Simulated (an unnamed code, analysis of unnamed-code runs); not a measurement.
# N adatom (on top) on monolayer PtS2, part 3 of 3

Question: how strongly does the N adatom (on top) bind to monolayer PtS2, in which spin state, and does it put states into the gap? Model: a cell of 48 host atoms with 1 N put in, with vacuum above and below.

unnamed code; plane-wave PAW DFT, LDA; supercells relaxed in a periodic cell with vacuum, the primitive cell and the final single points with the Coulomb interaction cut along the normal.

So far. Step 4 (Band edges against the vacuum level): The band edges were searched for over the zone, on the density of this mesh. The valence top lies 6.49 eV and the conduction bottom 4.74 eV below the vacuum level: a gap of 1.74 eV. Step 5 (Relaxing the neutral defect): With the common shift of the atoms taken out, the largest displacement is 0.15 Å, and the sheet with its defect is 1.50 Å thicker than the perfect one.

## 6. Energies and states on the vacuum scale

Level of this step: plane-wave PAW DFT, LDA, Coulomb cut-off along the normal; single point of a defect in a monolayer on the structure relaxed with LDA (unnamed code).

Single points with the cut-off give energies without the images along the normal, and levels against the vacuum; the images in the plane remain.

The cell differs from the one that the last finished run ended in (c 21.000 → 37.000 Å).

File q0_M1.point.lda/input.yaml:

```yaml
crystal:
  lattice:
    - [14.05350029, 0.0, 0.0]
    - [-7.02675014, 12.17068826, 0.0]
    - [0.0, 0.0, 37.0]
  atoms:
    - { symbol: Pt, position: [0.08332794, 0.16677503, 0.49997805] }
    - { symbol: S, position: [0.25064132, 0.00044185, 0.53295429] }
    - { symbol: S, position: [0.1672632, 0.08378844, 0.46726957] }
    - { symbol: Pt, position: [0.08373437, 0.41709175, 0.50017787] }
    - { symbol: S, position: [0.25048484, 0.25053907, 0.5329537] }
    - { symbol: S, position: [0.16314601, 0.33186979, 0.46665885] }
    - { symbol: Pt, position: [0.0840297, 0.6671289, 0.5000993] }
    - { symbol: S, position: [0.25027214, 0.49982397, 0.53295926] }
    - { symbol: S, position: [0.16745461, 0.58369077, 0.46735389] }
    - { symbol: Pt, position: [0.08403777, 0.91707793, 0.50009118] }
    - { symbol: S, position: [0.25070138, 0.75040251, 0.53295666] }
    - { symbol: S, position: [0.16741018, 0.833708, 0.46724913] }
    - { symbol: Pt, position: [0.3338534, 0.16697719, 0.50014002] }
    - { symbol: S, position: [0.50082694, 0.00109352, 0.53285865] }
    - { symbol: S, position: [0.41711064, 0.08371048, 0.46717634] }
    - { symbol: Pt, position: [0.33370617, 0.41643331, 0.50009429] }
    - { symbol: S, position: [0.50065384, 0.2505299, 0.53304423] }
    - { symbol: S, position: [0.41755312, 0.33344694, 0.46711803] }
    - { symbol: Pt, position: [0.33407743, 0.66701293, 0.50022851] }
    - { symbol: S, position: [0.49868053, 0.50235514, 0.53256509] }
    - { symbol: S, position: [0.41742791, 0.58369924, 0.46713619] }
    - { symbol: Pt, position: [0.33397792, 0.91708044, 0.50009839] }
    - { symbol: S, position: [0.50127703, 0.75085974, 0.5329456] }
    - { symbol: S, position: [0.41735198, 0.83361437, 0.46734127] }
    - { symbol: Pt, position: [0.58425705, 0.16730435, 0.49977377] }
    - { symbol: S, position: [0.75091788, 0.00082152, 0.53289787] }
    - { symbol: S, position: [0.66748383, 0.08349712, 0.46702066] }
    - { symbol: Pt, position: [0.58432408, 0.41679928, 0.50006092] }
    - { symbol: S, position: [0.75073071, 0.25036583, 0.53278668] }
    - { symbol: S, position: [0.668206, 0.33291253, 0.46703786] }
    - { symbol: Pt, position: [0.58467708, 0.66739063, 0.50010923] }
    - { symbol: S, position: [0.75053572, 0.50040365, 0.53307115] }
    - { symbol: S, position: [0.66772402, 0.58359612, 0.46715269] }
    - { symbol: Pt, position: [0.58401748, 0.9173476, 0.50013875] }
    - { symbol: S, position: [0.75057059, 0.75066217, 0.53296764] }
    - { symbol: S, position: [0.66918582, 0.83784046, 0.4666373] }
    - { symbol: Pt, position: [0.83399285, 0.16711195, 0.49994881] }
    - { symbol: S, position: [1.00069913, 0.00032679, 0.53296851] }
    - { symbol: S, position: [0.91727997, 0.08384767, 0.46714675] }
    - { symbol: Pt, position: [0.83379596, 0.41685588, 0.49978355] }
    - { symbol: S, position: [1.00022717, 0.2501587, 0.53293565] }
    - { symbol: S, position: [0.91763941, 0.33365843, 0.46704403] }
    - { symbol: Pt, position: [0.83415134, 0.66725253, 0.50018347] }
    - { symbol: S, position: [0.99999013, 0.50031908, 0.53287874] }
    - { symbol: S, position: [0.91737355, 0.58401171, 0.46719802] }
    - { symbol: Pt, position: [0.83430968, 0.91774048, 0.49994788] }
    - { symbol: S, position: [1.00075038, 0.75050613, 0.53297199] }
    - { symbol: S, position: [0.91732042, 0.83375854, 0.46727828] }
    - { symbol: "N", position: [0.50621331, 0.49467644, 0.57264767] }
  periodic: [true, true, false]
basis:
  ecutwfc: 420
  xc_grid: 2
hamiltonian:
  xc: lda
kpoints:
  mp_grid: { grid: [1, 1, 1] }
magnetization:
  spin_polarized: true
  initial_magnetization: 1
  spin_locking: { lock_magnetization: hard }
scf:
  occupations: { method: fermi_dirac, width: 0.01 }
  max_iter: 100
output:
  forces: true
  eigenvalues: true
  eigenstates: { localisation: true }
  populations: true
checkpoint:
  write: "../q0_M1.point.lda.run"
  compress: false
  write_wavefunctions: false
  write_every: 100000
```

Started as:

```console
$ dft run input.yaml --threads 4 --pin off --max-ram 10362MiB --backend cpu --events-out ev --progress --plain --runs-dir out
```

Numbers of over 12 decimals in the logs are rounded to 6 here.

Log:

```text
[...]
Crystal: 49 atoms, lattice volume = 6328.509 Å³
Basis set: ecut = 420 eV, 123765 PW (Γ), exchange–correlation on 192×192×500 points (8 copies of the dense FFT grid, shifted against one another)
Bands: 292, of which v1, the nominal top of the filled ones, is band 243 counted from 1 (242 counted from 0)
Symmetry: 1 space group operations
[...]
k-points: 1
[...]
Starting moments: Σ|m| = 1 μB on 49 of 49 sites
[...]
SCF iter   1: F=—  HF=-224119.468704 eV  |F-HF|=—  |Δ(HF+E_count)|=         —  Δρ=1.42e-2 (↑1.42e-2 ↓1.39e-2)  dr2=4.32e1  dr2_m=1.49e-1  M=1.000 μB ∫|m|=1.072 μB  β_m=0.30  ethr=3.10e-3  ⟨swp⟩=10.0  Hψ=3291  notcnv=0  defer=31
[...]
SCF iter  16: F=-224132.578217 eV  HF=-224132.578217 eV  |F-HF|=1.89e-9  |Δ(HF+E_count)|=  4.37e-10  Δρ=5.51e-8 (↑5.51e-8 ↓4.21e-8)  dr2=1.20e-9  dr2_m=6.47e-11  M=1.000 μB ∫|m|=1.156 μB  ethr=1.49e-12  ⟨swp⟩=1.0  Hψ=1640  notcnv=0
SCF 1 converged in 16 iterations: F = -224132.578217 eV  dr2 = 1.20e-9
[...]
SCF converged after 16 iterations
[...]
Magnetization: 1.0000 μB (243.0000 up, 242.0000 down)
Absolute magnetization: 1.1556 μB (∫|ρ↑−ρ↓|, with the PAW one-centre terms)
[...]
Per-site moments (μB) at R_I (Å): [(0.00435659, 0.972542), (-0.000109049, 0.974603), (0.00054443, 0.975280), [... 46 left out ...]
Free energy (F): -224132.578217 eV
[...]
Internal energy: -224132.578169 eV  (E = F + TS)
E sigma→0 (E₀):  -224132.578193 eV
Entropy (-TS):   -0.000048 eV (-0.001 meV/atom)
Fermi energy:    -6.092763 (↑ -5.667474, ↓ -6.092763) eV
[...]
--- Forces (eV/Å), atoms counted from 1 ---
  atom   1  Pt     0.00080096     0.00091005    -0.00041239
  atom   2  S      0.00088974    -0.00098860    -0.00048397
  [... 2 atoms left out ...]
  atom   5  S      0.00059774     0.00101203     0.00011011
  [... 2 atoms left out ...]
  atom   8  S     -0.00036854     0.00017419    -0.00015743
  [... 7 atoms left out ...]
  atom  16  Pt    -0.00101255    -0.00213887    -0.00155177
  atom  17  S      0.00076119     0.00107084    -0.00179405
  [... 2 atoms left out ...]
  atom  20  S      0.00178584    -0.00116565     0.00645076
  [... 2 atoms left out ...]
  atom  23  S     -0.00006866     0.00029403     0.00081878
  [... 4 atoms left out ...]
  atom  28  Pt    -0.00174531    -0.00165453    -0.00004845
  [... 2 atoms left out ...]
  atom  31  Pt    -0.00070376     0.00038739    -0.00158296
  atom  32  S      0.00058082     0.00034911    -0.00197505
  [... 16 atoms left out ...]
  atom  49  N     -0.00005762     0.00133057    -0.00350101
  max |Σ_I F_I| component: 1.79e-5 eV/Å
--- Band table (eV) ---
[...]
° read free of the cell's end (the report's vacuum.weakly_bound_levels)
--- Löwdin populations: 49 sites ---
  site symbol       q [e]    m [muB]
     0     Pt     17.3315     0.0039
     1      S      6.2046    -0.0002
  [... 2 atoms left out ...]
     4      S      6.2022     0.0063
  [... 2 atoms left out ...]
     7      S      6.2077     0.0011
  [... 7 atoms left out ...]
    15     Pt     17.3899     0.0080
    16      S      6.2037     0.0145
  [... 2 atoms left out ...]
    19      S      5.2820    -0.0079
  [... 2 atoms left out ...]
    22      S      6.2076     0.0011
  [... 4 atoms left out ...]
    27     Pt     17.3943     0.0565
  [... 2 atoms left out ...]
    30     Pt     17.3899     0.0081
    31      S      6.2038     0.0145
  [... 16 atoms left out ...]
    48      N      5.5548     0.4542
  spilling = 0.008584 (of n_electrons = 485.000000)
```

Run time: 4.5 min. Hardware: 4 threads of Arm Neoverse V1, shared host; peak memory 8.6 GiB; 18 min of CPU time.

With the cut-off the largest force on the relaxed structure is 0.007 eV/Å, so the structure stays at rest.

States next to the filling edge at the first k-point, on the run's own zero (eigenstates.tsv). The participation number counts the atoms that a state is spread over, of 49; bands count from 0.

| spin | band | energy (eV) | occupation | participation | largest share on | share |
| --- | --- | --- | --- | --- | --- | --- |
| down | 236 | -6.804 | 1.00 | 24.0 | S38 | 0.13 |
| down | 237 | -6.802 | 1.00 | 28.0 | S44 | 0.09 |
| down | 238 | -6.798 | 1.00 | 26.0 | S47 | 0.07 |
| down | 239 | -6.792 | 1.00 | 26.0 | S3 | 0.06 |
| down | 240 | -6.786 | 1.00 | 26.4 | S5 | 0.08 |
| down | 241 | -6.175 | 1.00 | 7.1 | N49 | 0.29 |
| down | 242 | -6.010 | 0.00 | 7.0 | N49 | 0.29 |
| down | 243 | -4.983 | 0.00 | 24.6 | Pt16 | 0.08 |
| down | 244 | -4.864 | 0.00 | 36.2 | Pt28 | 0.05 |
| down | 245 | -4.863 | 0.00 | 35.0 | S12 | 0.04 |
| down | 246 | -4.860 | 0.00 | 35.0 | S38 | 0.04 |
| up | 237 | -6.807 | 1.00 | 28.5 | S44 | 0.08 |
| up | 238 | -6.801 | 1.00 | 25.7 | S2 | 0.06 |
| up | 239 | -6.798 | 1.00 | 26.3 | S3 | 0.06 |
| up | 240 | -6.790 | 1.00 | 26.5 | S5 | 0.08 |
| up | 241 | -6.391 | 1.00 | 8.5 | N49 | 0.25 |
| up | 242 | -6.311 | 1.00 | 7.6 | N49 | 0.27 |
| up | 243 | -5.023 | 0.00 | 23.0 | Pt16 | 0.08 |
| up | 244 | -4.869 | 0.00 | 36.0 | Pt28 | 0.05 |
| up | 245 | -4.867 | 0.00 | 36.2 | S11 | 0.05 |
| up | 246 | -4.866 | 0.00 | 35.4 | Pt7 | 0.05 |
| up | 247 | -4.819 | 0.00 | 30.9 | Pt37 | 0.08 |

Under LDA at the zone centre alone, the highest filled state is spin down, spread over 7 of 49 atoms, and the lowest empty one, 0.17 eV above it, is spin down, spread over 7 of 49 atoms.

Valence electrons by atom (Löwdin), nearest atoms first, with the excess over far atoms of the same element, which can also hold differences between inequivalent host sites (the log counts sites from 0):

| atom | distance from the centre (Å) | electrons | excess |
| --- | --- | --- | --- |
| N49 | 0.15 | 5.555 | - |
| S20 | 1.54 | 5.282 | -0.926 |
| Pt16 | 3.41 | 17.390 | 0.058 |
| Pt31 | 3.41 | 17.390 | 0.058 |
| Pt28 | 3.42 | 17.394 | 0.062 |
| S5 | 3.82 | 6.202 | -0.006 |
| S8 | 3.83 | 6.208 | 0.000 |
| S17 | 3.83 | 6.204 | -0.004 |

The largest moments in the atoms' spheres: N49 0.23, S30 0.14, Pt28 0.05, S36 0.03, S6 0.03, Pt40 0.01 μB.

Formation energy from total energies, with N (N2 molecule) as references:

| total moment (μB) | formation energy (eV) |
| --- | --- |
| 1 | 2.91 |

## 7. Results

| Property | Result |
| --- | --- |
| valence top of the perfect sheet below vacuum | 6.49 eV |
| gap of the perfect sheet (LDA) | 1.74 eV |
| largest displacement, common shift taken out | 0.15 Å |
| height of the adatom over the sheet's highest atom | 1.46 Å |
| shortest bond of the adatom | S 1.49 Å |
| formation energy, elements as references (LDA) | 2.91 eV |
| moment of the lowest state among those obtained | 1 μB |

**Reading.** Under LDA the neutral adatom costs 2.91 eV against the perfect sheet and the elements' reference phases, with the moment held at 1 μB, the only one obtained. A positive value against the bulk element means that adatoms would rather gather into the element's own phase than spread over the sheet. What this leaves open: the images lie 14.1 Å apart in the plane; semilocal functionals make the gap too small and spread bound carriers; Kohn–Sham levels are not transition levels, and excitons, strong in sheets, are left out; spin–orbit coupling, which matters for the heavy atoms here, is left out; the binding of the gas molecule that sets a chemical potential is uncorrected; a free-standing sheet, no substrate.

[Logs are printed without paths, hosts, clocks, repeated set-up lines and the standing remarks that a program may print on its own settings, such as how far it seeks lower states.]

[Hosts, paths, dates, database ids (printed as entryN), source tags and the programs' standing remarks are cut or masked in the printed files.]

[Maps of the electrostatic potential energy from the unnamed code leave out the sawtooth potential of an applied field or a dipole correction, so their vacuum need not be flat.]
